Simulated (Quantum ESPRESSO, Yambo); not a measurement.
Two runs on PbS (Galena).

The database entry behind the starting cell differs from later determinations by our own check (about 0.1 % short), so it need not match the best structure at ambient conditions.

The structure is cubic, space group Fm-3m (No. 225). Conventional cell: a = 5.931 Å, b = 5.931 Å, c = 5.931 Å, α = 90.00°, β = 90.00°, γ = 90.00°. Nearest to Pb lie 6 S at 2.97 Å. Nearest to S lie 6 Pb at 2.97 Å. Farther neighbours and most contacts between anions are not listed.

```cif
data_structure
_symmetry_space_group_name_H-M 'P 1'
_symmetry_Int_Tables_number 1
_cell_length_a 4.1942
_cell_length_b 4.1942
_cell_length_c 4.1942
_cell_angle_alpha 60.000
_cell_angle_beta 60.000
_cell_angle_gamma 60.000
_cell_volume 52.17
loop_
_atom_site_label
_atom_site_type_symbol
_atom_site_fract_x
_atom_site_fract_y
_atom_site_fract_z
_atom_site_occupancy
Pb1 Pb 0.00000 0.00000 0.00000 1
S2 S 0.50000 0.50000 0.50000 1
```

The cell and positions come from the Crystallography Open Database and are kept as given unless a step says otherwise. Spin-orbit coupling is left out unless a run names it.

The first (Yambo, G0W0 on PBE, norm-conserving files, 4×4×4 mesh, 90 bands, screening to 149.7 eV, Godby-Needs plasmon pole) moved the gap on the mesh from 0.37 eV to 0.55 eV.

What gap does the second give (Yambo, evGW0 on PBE, norm-conserving files, 4×4×4 mesh, 90 bands, screening to 149.7 eV, Godby-Needs plasmon pole, carried to self-consistency)?

0.58 eV, that is +0.03 eV from the first. Updating the levels in G widens the gap a little.

The 4×4×4 mesh is coarse for this cell, which bears on the long-range parts of exchange and screening.

Where an edge is built on 6p states of lead, bismuth or thallium, scalar-relativistic gaps usually stand too wide, by a few tenths to over one eV.

Wall times in the study that this comes from, which may hold more runs than are used here (PBE, PbS, 2 atoms, cutoff 76 Ry), all on 4 MPI ranks of Arm Neoverse V1, shared host:

| program | run | k-mesh | bands | wall time |
| --- | --- | --- | --- | --- |
| Quantum ESPRESSO's pw.x | SCF | 6×6×6 | – | 7 s |
| Quantum ESPRESSO's pw.x | states at fixed density | 4×4×4 | 90 | 6.8 s |

Each time is that of one step. Some steps read the files of earlier runs, which need not all be listed here.

[Paths, hosts, dates, memory and timing lines, banners, echoed tables and standing remarks are left out of the program output.]

[Logs are printed without paths, hosts, clocks, repeated set-up lines and the standing remarks that a program may print on its own settings, such as how far it seeks lower states.]

[Runs of the session that timed out or met a known fault of the program may be left out.]

[Hosts, paths, dates, database ids (printed as entryN), source tags and the programs' standing remarks are cut or masked in the printed files.]

[This study's Quantum ESPRESSO runs used version 7.5.]
